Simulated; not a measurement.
# Sb_Si (0) in a 72-atom cell of SiO2 (P3_121)

Wanted: the geometry of Sb_Si at charge 0 in SiO2 (P3_121), and the states that it brings. We take a cell of 72 host atoms with 1 Si taken out and 1 Sb put in.

Calculated with an electronic-structure code; plane-wave PAW DFT, r2SCAN; relaxation and single points of a defect supercell.

### Step 1. Starting point

The cell holds 72 atoms: 23 Si, 48 O and 1 Sb. Cell: a = 9.842 Å, b = 9.842 Å, c = 10.833 Å, α = 90.0°, β = 90.0°, γ = 120.0°. It derives from SiO2 (space group P3_121). Nearest the centre at fractional (0.266, 0.266, 0.500): Sb10 at 0.00 Å, O9 at 1.61 Å, O14 at 1.61 Å, O16 at 1.62 Å, O4 at 1.62 Å, Si30 at 3.06 Å, Si38 at 3.06 Å, Si12 at 3.06 Å.

Screening for the image-charge correction: ε∞ = (2.49, 2.49, 2.52), ε0 = (4.64, 4.64, 4.86), computed on the host (DFPT, PBEsol, on the r2SCAN cell), and a cell off the functional's own equilibrium shifts the ionic part.

The cell's shortest repeat is 9.8 Å.

Spin is on, and the cell's moment is fixed at 1 μB.

### Step 2. Relaxing the atoms, r2SCAN

Random displacements of about 0.05 Å break the site symmetry at the start, so that the relaxation can reach a distorted minimum if there is one. Forces are taken at one point at (¼, ¼, ¼). The electron count is odd, so at least one spin is unpaired; this run locks the moment at 1 μB.

Input file q0_M1.relax/input.yaml:

```yaml
crystal:
  lattice:
    - [9.84220413, 0.0, 0.0]
    - [-4.92110207, 8.52359881, 0.0]
    - [0.0, 0.0, 10.83306953]
  atoms:
    - { symbol: Si, position: [0.26551436, 0.26551436, 0.0] }
    - { symbol: Si, position: [0.0, 0.23448564, 0.33333333] }
    - { symbol: Si, position: [0.23448564, 0.0, 0.16666667] }
    - { symbol: O, position: [0.13451903, 0.2066065, 0.39229212] }
    - { symbol: O, position: [0.2933935, 0.42791253, 0.05895878] }
    - { symbol: O, position: [0.07208747, 0.36548097, 0.22562545] }
    - { symbol: O, position: [0.2066065, 0.13451903, 0.10770788] }
    - { symbol: O, position: [0.36548097, 0.07208747, 0.27437455] }
    - { symbol: O, position: [0.42791253, 0.2933935, 0.44104122] }
    - { symbol: Sb, position: [0.26551436, 0.26551436, 0.5] }
    - { symbol: Si, position: [0.0, 0.23448564, 0.83333333] }
    - { symbol: Si, position: [0.23448564, 0.0, 0.66666667] }
    - { symbol: O, position: [0.13451903, 0.2066065, 0.89229212] }
    - { symbol: O, position: [0.2933935, 0.42791253, 0.55895878] }
    - { symbol: O, position: [0.07208747, 0.36548097, 0.72562545] }
    - { symbol: O, position: [0.2066065, 0.13451903, 0.60770788] }
    - { symbol: O, position: [0.36548097, 0.07208747, 0.77437455] }
    - { symbol: O, position: [0.42791253, 0.2933935, 0.94104122] }
    - { symbol: Si, position: [0.26551436, 0.76551436, 0.0] }
    - { symbol: Si, position: [0.0, 0.73448564, 0.33333333] }
    - { symbol: Si, position: [0.23448564, 0.5, 0.16666667] }
    - { symbol: O, position: [0.13451903, 0.7066065, 0.39229212] }
    - { symbol: O, position: [0.2933935, 0.92791253, 0.05895878] }
    - { symbol: O, position: [0.07208747, 0.86548097, 0.22562545] }
    - { symbol: O, position: [0.2066065, 0.63451903, 0.10770788] }
    - { symbol: O, position: [0.36548097, 0.57208747, 0.27437455] }
    - { symbol: O, position: [0.42791253, 0.7933935, 0.44104122] }
    - { symbol: Si, position: [0.26551436, 0.76551436, 0.5] }
    - { symbol: Si, position: [0.0, 0.73448564, 0.83333333] }
    - { symbol: Si, position: [0.23448564, 0.5, 0.66666667] }
    - { symbol: O, position: [0.13451903, 0.7066065, 0.89229212] }
    - { symbol: O, position: [0.2933935, 0.92791253, 0.55895878] }
    - { symbol: O, position: [0.07208747, 0.86548097, 0.72562545] }
    - { symbol: O, position: [0.2066065, 0.63451903, 0.60770788] }
    - { symbol: O, position: [0.36548097, 0.57208747, 0.77437455] }
    - { symbol: O, position: [0.42791253, 0.7933935, 0.94104122] }
    - { symbol: Si, position: [0.76551436, 0.26551436, 0.0] }
    - { symbol: Si, position: [0.5, 0.23448564, 0.33333333] }
    - { symbol: Si, position: [0.73448564, 0.0, 0.16666667] }
    - { symbol: O, position: [0.63451903, 0.2066065, 0.39229212] }
    - { symbol: O, position: [0.7933935, 0.42791253, 0.05895878] }
    - { symbol: O, position: [0.57208747, 0.36548097, 0.22562545] }
    - { symbol: O, position: [0.7066065, 0.13451903, 0.10770788] }
    - { symbol: O, position: [0.86548097, 0.07208747, 0.27437455] }
    - { symbol: O, position: [0.92791253, 0.2933935, 0.44104122] }
    - { symbol: Si, position: [0.76551436, 0.26551436, 0.5] }
    - { symbol: Si, position: [0.5, 0.23448564, 0.83333333] }
    - { symbol: Si, position: [0.73448564, 0.0, 0.66666667] }
    - { symbol: O, position: [0.63451903, 0.2066065, 0.89229212] }
    - { symbol: O, position: [0.7933935, 0.42791253, 0.55895878] }
    - { symbol: O, position: [0.57208747, 0.36548097, 0.72562545] }
    - { symbol: O, position: [0.7066065, 0.13451903, 0.60770788] }
    - { symbol: O, position: [0.86548097, 0.07208747, 0.77437455] }
    - { symbol: O, position: [0.92791253, 0.2933935, 0.94104122] }
    - { symbol: Si, position: [0.76551436, 0.76551436, 0.0] }
    - { symbol: Si, position: [0.5, 0.73448564, 0.33333333] }
    - { symbol: Si, position: [0.73448564, 0.5, 0.16666667] }
    - { symbol: O, position: [0.63451903, 0.7066065, 0.39229212] }
    - { symbol: O, position: [0.7933935, 0.92791253, 0.05895878] }
    - { symbol: O, position: [0.57208747, 0.86548097, 0.22562545] }
    - { symbol: O, position: [0.7066065, 0.63451903, 0.10770788] }
    - { symbol: O, position: [0.86548097, 0.57208747, 0.27437455] }
    - { symbol: O, position: [0.92791253, 0.7933935, 0.44104122] }
    - { symbol: Si, position: [0.76551436, 0.76551436, 0.5] }
    - { symbol: Si, position: [0.5, 0.73448564, 0.83333333] }
    - { symbol: Si, position: [0.73448564, 0.5, 0.66666667] }
    - { symbol: O, position: [0.63451903, 0.7066065, 0.89229212] }
    - { symbol: O, position: [0.7933935, 0.92791253, 0.55895878] }
    - { symbol: O, position: [0.57208747, 0.86548097, 0.72562545] }
    - { symbol: O, position: [0.7066065, 0.63451903, 0.60770788] }
    - { symbol: O, position: [0.86548097, 0.57208747, 0.77437455] }
    - { symbol: O, position: [0.92791253, 0.7933935, 0.94104122] }
  host:
    repeats: [2, 2, 2]
    atoms:
      - { symbol: Si, position: [0.53102872, 0.53102872, 0.0] }
      - { symbol: Si, position: [0.0, 0.46897128, 0.66666667] }
      # ... 7 more atoms of the perfect host
basis:
  ecutwfc: 500
  xc_grid: 2
hamiltonian:
  xc: r2scan
  pseudopotentials: { kind: paw, paw: { folder: soft_1 } }
kpoints:
  mp_grid: { grid: [1, 1, 1], shift: [0.25, 0.25, 0.25] }
magnetization:
  spin_polarized: true
  initial_magnetization: 1
  spin_locking: { lock_magnetization: hard }
scf:
  occupations: { method: fixed }
  max_iter: 100
output:
  forces: true
  charged_corrections:
    epsilon: [2.49, 2.49, 2.52]
    static_epsilon: [4.64, 4.64, 4.86]
    defect_position: [0.265514, 0.265514, 0.5]
relax:
  f_tol: 0.02
  max_steps: 80
  random_displacement: { amplitude: 0.05, seed: 494 }
checkpoint:
  write: "../q0_M1.relax.run"
  compress: false
  write_wavefunctions: true
  write_every: 100000
```

On the command line:

```sh
> dft run input.yaml --threads 4 --pin off --max-ram 15073MiB --backend cpu --events-out ev --progress --plain --runs-dir out
```

Numbers of over 12 decimals in the logs are rounded to 6 here.

Output:

```text
[... repeated set-up lines and file paths are left out, and long positions are rounded to six places ...]
Warning: This run holds its total moment fixed (magnetization.spin_locking.lock_magnetization: hard) and mixes its density by anderson or broyden (scf.mixing.algorithm, typed or taken by auto). [...]
Engine: dft, aarch64-unknown-linux-gnu
Pseudopotentials: kind: paw
Pseudopotential: Si, paw, valence charge 4, recommended cutoff 500 eV (meta_gga), soft_1/Si.paw
Pseudopotential: O, paw, valence charge 6, recommended cutoff 500 eV (meta_gga), soft_1/O.paw
Pseudopotential: Sb, paw, valence charge 15, recommended cutoff 500 eV (meta_gga), soft_1/Sb.paw
Functional definition: r2SCAN
  parameter k0 = 0.174
  parameter k1 = 0.065
  parameter a1 = 4.9479
  exchange = r2scan_x(k0 = k0, k1 = k1, a1 = a1)
  correlation = r2scan_c
Crystal: 72 atoms, lattice volume = 908.797 Å³
Basis set: ecut = 500 eV, 23025 PW (Γ), exchange–correlation on 144×144×160 points (8 copies of the dense FFT grid, shifted against one another)
Bands: 270, of which v1, the nominal top of the filled ones, is band 198 counted from 1 (197 counted from 0)
Symmetry: 1 space group operations
k-points: 1
Non-local potential: Si, projectors of the file, l = 0: 2, l = 1: 2, l = 2: 1
Non-local potential: O, projectors of the file, l = 0: 2, l = 1: 2, l = 2: 1
Non-local potential: Sb, projectors of the file, l = 0: 2, l = 1: 2, l = 2: 2, l = 3: 1
PAW form: soft (Blöchl's): semilocal exchange-correlation on the pseudo side does not see the compensation charge
PAW frozen core: Si, regenerated for the run's functional (the file was generated under x = pbe(κ = 0.804, μ = 0.219515), c = pbe(β = 0.066725))
PAW frozen core: O, regenerated for the run's functional (the file was generated under x = pbe(κ = 0.804, μ = 0.219515), c = pbe(β = 0.066725))
PAW frozen core: Sb, regenerated for the run's functional (the file was generated under x = pbe(κ = 0.804, μ = 0.219515), c = pbe(β = 0.066725))
PAW one-centre angular grid: Si, 302 points (default); XC on 160 Gauss nodes
PAW one-centre angular grid: O, 302 points (default); XC on 160 Gauss nodes
PAW one-centre angular grid: Sb, 590 points (default); XC on 160 Gauss nodes
Initial density: superposition of atomic densities (chi_scale 0.1, normalization cell, long waves kept (reshape's long-wave potential 0.35 eV rms))
Starting moments: Σ|m| = 1 μB on 72 of 72 sites
Initial wavefunctions: pseudopotential atomic-orbital guess
Functional: x = r2scan, c = r2scan; τ floored in thin density (d = 2e-4 eV/Å³)
SCF iter   1: F=—  HF=-48594.903202 eV  |F-HF|=—  |Δ(HF+E_count)|=         —  Δρ=6.66e-2 (↑6.64e-2 ↓6.66e-2)  dr2=1.47e2  dr2_τ=4.34e0  dr2_m=1.13e-1  M=1.000 μB ∫|m|=1.038 μB  β_m=1.20  ethr=3.10e-3  ⟨swp⟩=5.0  Hψ=2150  notcnv=0  defer=138
preconditioner: auto → Resta (q_TF=auto, 2.375 Å⁻¹)  ε∞=2.9  [insulator: Δε(μ)=2.106 eV  Ē_g=15.362 eV  n_scr=212 (ndim 8)  ℏωp=20.9 eV  f_vac=0.006  ε∞_Penn≈2.9]
spin=Collinear: Resta preconditioning applied to the charge; magnetization (m = ρ↑ − ρ↓) channel mixes plain (no charge-response kernel on spin).
SCF iter   2: F=—  HF=-48566.093802 eV  |F-HF|=—  |Δ(HF+E_count)|=    2.88e1  Δρ=3.32e-2 (↑3.32e-2 ↓3.32e-2)  dr2=3.90e1  dr2_τ=4.22e-1  dr2_m=4.06e-3  M=1.000 μB ∫|m|=1.098 μB  β_m=1.20  ethr=3.10e-3  ⟨swp⟩=3.0  Hψ=962  notcnv=0  defer=140  κ⁻¹=1.0e0(r=1)
SCF iter   3: F=—  HF=-48562.490392 eV  |F-HF|=—  |Δ(HF+E_count)|=    3.60e0  Δρ=1.63e-2 (↑1.63e-2 ↓1.63e-2)  dr2=4.86e0  dr2_τ=8.72e-2  dr2_m=2.85e-3  M=1.000 μB ∫|m|=1.077 μB  β_m=1.20  ethr=3.10e-3  ⟨swp⟩=3.0  Hψ=818  notcnv=0  defer=136  κ⁻¹=5.2e-2(r=2)
SCF iter   4: F=—  HF=-48563.034421 eV  |F-HF|=—  |Δ(HF+E_count)|=   5.44e-1  Δρ=1.02e-2 (↑1.02e-2 ↓1.02e-2)  dr2=1.61e0  dr2_τ=3.85e-2  dr2_m=6.70e-4  M=1.000 μB ∫|m|=1.067 μB  β_m=1.20  ethr=1.23e-3  ⟨swp⟩=2.0  Hψ=562  notcnv=0  defer=141  κ⁻¹=7.0e-3(r=3)
SCF iter   5: F=—  HF=-48563.300783 eV  |F-HF|=—  |Δ(HF+E_count)|=   2.66e-1  Δρ=1.33e-3 (↑1.24e-3 ↓1.33e-3)  dr2=5.07e-2  dr2_τ=1.02e-3  dr2_m=1.13e-3  M=1.000 μB ∫|m|=1.060 μB  β_m=1.20  ethr=4.07e-4  ⟨swp⟩=3.5  Hψ=755  notcnv=0  defer=141  κ⁻¹=3.2e-4(r=4)
SCF iter   6: F=—  HF=-48563.321829 eV  |F-HF|=—  |Δ(HF+E_count)|=   2.10e-2  Δρ=8.52e-4 (↑8.52e-4 ↓8.14e-4)  dr2=1.53e-2  dr2_τ=4.20e-4  dr2_m=1.83e-4  M=1.000 μB ∫|m|=1.063 μB  β_m=1.20  ethr=1.28e-5  ⟨swp⟩=3.0  Hψ=801  notcnv=0  defer=141  κ⁻¹=1.4e-4(r=5)
SCF iter   7: F=—  HF=-48563.329835 eV  |F-HF|=—  |Δ(HF+E_count)|=   8.01e-3  Δρ=4.56e-4 (↑4.36e-4 ↓4.56e-4)  dr2=4.09e-3  dr2_τ=1.12e-4  dr2_m=2.12e-5  M=1.000 μB ∫|m|=1.065 μB  β_m=1.20  ethr=3.87e-6  ⟨swp⟩=2.0  Hψ=878  notcnv=0  defer=141  κ⁻¹=2.0e-5(r=6)
SCF iter   8: F=—  HF=-48563.333972 eV  |F-HF|=—  |Δ(HF+E_count)|=   4.14e-3  Δρ=1.35e-4 (↑1.33e-4 ↓1.35e-4)  dr2=5.47e-4  dr2_τ=1.03e-5  dr2_m=6.75e-6  M=1.000 μB ∫|m|=1.065 μB  β_m=1.20  ethr=1.04e-6  ⟨swp⟩=2.0  Hψ=813  notcnv=0  defer=141  κ⁻¹=5.1e-6(r=7)
SCF iter   9: F=—  HF=-48563.334356 eV  |F-HF|=—  |Δ(HF+E_count)|=   3.84e-4  Δρ=6.34e-5 (↑6.15e-5 ↓6.34e-5)  dr2=9.08e-5  dr2_τ=1.97e-6  dr2_m=6.94e-7  M=1.000 μB ∫|m|=1.064 μB  β_m=1.20  ethr=1.38e-7  ⟨swp⟩=2.5  Hψ=741  notcnv=0  defer=141  κ⁻¹=9.5e-7(r=8)
[...]
relax step   5: F+E_penalty+E_count = -48575.33631525 eV  Δ(F+E_penalty+E_count) = -1.986e-1 eV  max|allowed force component| = 3.657e-1 eV/Å  Δτ_max = 0.2000 Å  (9 SCF iters, dr2 threshold 8.51e-6 eV, accepted)
relax step   6: F+E_penalty+E_count = -48575.39541836 eV  Δ(F+E_penalty+E_count) = -5.910e-2 eV  max|allowed force component| = 3.183e-1 eV/Å  Δτ_max = 0.1956 Å  (8 SCF iters, dr2 threshold 1.16e-5 eV, accepted)
relax step   7: F+E_penalty+E_count = -48575.45596454 eV  Δ(F+E_penalty+E_count) = -6.055e-2 eV  max|allowed force component| = 1.575e-1 eV/Å  Δτ_max = 0.1789 Å  (7 SCF iters, dr2 threshold 7.67e-5 eV, accepted)
relax step   8: F+E_penalty+E_count = -48575.45911942 eV  Δ(F+E_penalty+E_count) = -3.155e-3 eV  max|allowed force component| = 4.505e-2 eV/Å  Δτ_max = 0.0278 Å  (7 SCF iters, dr2 threshold 6.07e-6 eV, accepted)
[...]
relax step   9: F+E_penalty+E_count = -48575.45986976 eV  Δ(F+E_penalty+E_count) = -7.503e-4 eV  max|allowed force component| = 1.049e-2 eV/Å  Δτ_max = 0.0149 Å  (9 SCF iters, accepted)
NSCF: frozen V_eff on 1 k-points
the band table was solved once a step of the walk had ended and its energy, with any forces and stress, was formed, with the checks that follow a solve (2909 applications of the Hamiltonian). They found nothing against the state; [...]
iter 1 solved again at ethr=6.50e-12 eV; its pass at ethr=3.10e-3 eV (dr2=2.57e-8 eV) is discarded
SCF iter   1: F=—  HF=-48575.459870 eV  |F-HF|=—  |Δ(HF+E_count)|=         —  Δρ=1.05e-6 (↑1.05e-6 ↓9.83e-7)  dr2=2.56e-8  dr2_τ=5.59e-10  dr2_m=3.67e-10  M=1.000 μB ∫|m|=1.152 μB  β_m=1.20  ethr=6.50e-12  ⟨swp⟩=1.0  Hψ=1502  notcnv=0
SCF iter   2: F=-48575.459870 eV  HF=-48575.459870 eV  |F-HF|=1.80e-8  |Δ(HF+E_count)|=   1.46e-8  Δρ=7.49e-7 (↑7.45e-7 ↓7.49e-7)  dr2=1.55e-8  dr2_τ=2.43e-10  dr2_m=1.04e-11  M=1.000 μB ∫|m|=1.152 μB  ethr=6.48e-12  ⟨swp⟩=3.0  Hψ=1115  notcnv=0
SCF 10 converged in 2 iterations: F = -48575.459870 eV  dr2 = 1.55e-8
NSCF: frozen V_eff on 1 k-points
the band table was solved once a step of the walk had ended and its energy, with any forces and stress, was formed, with the checks that follow a solve (1876 applications of the Hamiltonian). They found nothing against the state; [...]
SCF converged after 2 iterations
Stability not checked: this state was not tested for a lower state beside it, because the mixer in use, unlike msr1, does not test its closes by its own steps (another_mixer; see scf.mixing.algorithm and scf.lower_state_search)
Magnetization: 1.0000 μB (198.0000 up, 197.0000 down)
Absolute magnetization: 1.1432 μB (∫|ρ↑−ρ↓|, with the PAW one-centre terms)
Spin contamination: 0.0054 ħ² per cell (⟨S²⟩ above its minimum at these occupations)
Per-site moments (μB) at R_I (Å): [(1.4654010072337608e-5, 0.665855), (-0.000741402, 0.659702), (-1.6509265826234e-5, 0.662899), [... 69 left out ...]
Free energy (F): -48575.459870 eV
Harris-Foulkes:  -48575.459870 eV  (|F-HF|=1.80e-8)
Internal energy: -48575.459870 eV  (E = F + TS)
E sigma→0 (E₀):  -48575.459870 eV
Fermi energy:    4.598906 (↑ 4.598906, ↓ 2.288276) eV
--- Per-component energies (eV) ---
  E_band       = -2086.050999
  E_kinetic    = 9515.733961
  E_local      = -25198.614725  (includes V_loc(G=0)·N_el)
  E_nonlocal   = 3363.355353
  E_hartree    = 9371.855971
  E_xc         = -4758.629202
  E_vxc        = -6265.241865  (∫ρ·V_xc dr)
  E_paw        = -24452.659381  (= ΣΔE_a)
  E_vpaw       = -2636.859452  (= ΣTr[D̂ρ^β])
  E_aug_tail   = 0.013568  (compensation charges beyond the density's cutoff)
  E_vtau       = 391.849975  (kinetic-family band-sum trace: ∫τ·v_τ [+ j·A + Jᵃ·Aᵃ] dr)
  E_ewald      = -16413.730337
  E_core_change = -2.785078  (= ΣΔE_core)
  E_smearing   = -0.000000  (= −TS)
  E_closure    = -0.000000  (closes the sum)
  Σ components = -48575.459870   (vs F -48575.459870, Δ=0.00e0)
--- Forces (eV/Å), atoms counted from 1 ---
  atom   1  Si     0.00029255    -0.00106849    -0.00001843
  atom   2  Si     0.00435717     0.00158684     0.00030542
  [... 1 atom left out ...]
  atom   4  O     -0.00853682    -0.00075351    -0.00638304
  [... 4 atoms left out ...]
  atom   9  O      0.00731537     0.01049106    -0.00054624
  atom  10  Sb    -0.00953572    -0.01046187     0.00705911
  [... 1 atom left out ...]
  atom  12  Si    -0.00243171     0.00166752    -0.00055234
  [... 1 atom left out ...]
  atom  14  O      0.00518024    -0.00087378    -0.00890656
  [... 1 atom left out ...]
  atom  16  O     -0.00101783     0.00097043     0.00093411
  [... 13 atoms left out ...]
  atom  30  Si    -0.00527010     0.00425233     0.00012284
  [... 1 atom left out ...]
  atom  32  O      0.00221374    -0.00288996    -0.00115758
  [... 5 atoms left out ...]
  atom  38  Si    -0.00523919    -0.00179259     0.00133353
  [... 34 atoms left out ...]
  max |Σ_I F_I| component: 1.04e-3 eV/Å
--- Band table (eV) ---
  k-point 0 ↑: bands = ["-25.9736", "-25.9431", "-25.7715", "-25.7419", [... 262 left out ...] "15.1122", "15.1279", "15.2038", "15.2766"]
  k-point 0 ↓: bands = ["-25.8686", "-25.8380", "-25.6817", "-25.6253", [... 262 left out ...] "15.1275", "15.1420", "15.2147", "15.2836"]
--- Relaxed structure (9 steps of the walk, 9 accepted, 0 SCFs on fresh bases) ---
  F+E_penalty+E_count = -48575.45986976 eV   max|allowed force component| = 1.049e-2 eV/Å
  atoms:
    - { symbol: Si, position: [0.270199, 0.270009, -0.001312] }
    - { symbol: Si, position: [-0.010603, 0.219258, 0.320073] }
    [... 1 atom left out ...]
    - { symbol: O, position: [0.116053, 0.166901, 0.359206] }
    [... 4 atoms left out ...]
    - { symbol: O, position: [0.458809, 0.301892, 0.447675] }
    - { symbol: Sb, position: [0.268921, 0.298911, 0.490604] }
    [... 1 atom left out ...]
    - { symbol: Si, position: [0.232192, 0.003494, 0.665915] }
    [... 1 atom left out ...]
    - { symbol: O, position: [0.355061, 0.477243, 0.607036] }
    [... 1 atom left out ...]
    - { symbol: O, position: [0.198072, 0.136380, 0.612774] }
    [... 13 atoms left out ...]
    - { symbol: Si, position: [0.240151, 0.519207, 0.685166] }
    [... 1 atom left out ...]
    - { symbol: O, position: [0.292067, 0.933212, 0.556988] }
    [... 5 atoms left out ...]
    - { symbol: Si, position: [0.511525, 0.233861, 0.332235] }
    [... 34 atoms left out ...]
```

Elapsed: 6.3 min, on 4 threads of Arm Neoverse V1, shared host; peak memory 3.7 GiB.

The steps of the relaxation:

```csv
step,energy less that of the first step (eV),largest force component (eV/Å)
1,0.0000,20.7003
2,-8.4447,5.8803
3,-11.1134,1.2510
4,-11.8033,0.3689
5,-12.0019,0.3657
6,-12.0610,0.3183
7,-12.1215,0.1575
8,-12.1247,0.0450
9,-12.1254,0.0105
```

The atoms that moved most (Å, from the sites as typed, ahead of the random displacement, the mean shift of all atoms taken out):

```csv
atom,dx,dy,dz,length
O14,0.366,0.416,0.524,0.763
O35,-0.361,0.181,0.377,0.552
O4,0.016,-0.343,-0.355,0.494
Sb10,-0.129,0.280,-0.099,0.323
O36,0.031,0.241,0.165,0.294
O9,0.264,0.068,0.075,0.283
Si30,-0.037,0.159,0.204,0.261
O44,-0.193,-0.091,-0.036,0.216
```

The largest force component ends at 0.0105 eV/Å, within the tolerance of 0.02 eV/Å. The energy fell by 12.13 eV, counted from the randomly displaced start.

Neighbours of Sb10 at the end:

```
atom  distance (Å)
  O9         1.912
 O16         1.919
 O14         1.975
  O4         2.006
 Si2         3.072
Si30         3.137
 O26         3.227
 O45         3.244
Si38         3.253
```

(Part 1 of 2 ends here.)

[Logs are printed without paths, hosts, clocks, repeated set-up lines and the standing remarks that a program may print on its own settings, such as how far it seeks lower states.]

[Hosts, paths, dates, database ids (printed as entryN), source tags and the programs' standing remarks are cut or masked in the printed files.]

[A defect's name tells the site on which it was built; relaxed atoms can leave that site.]

[For some hosts the program warned that the k-mesh of the response run may be too coarse for force constants and the static dielectric constant; such warnings are not shown here.]
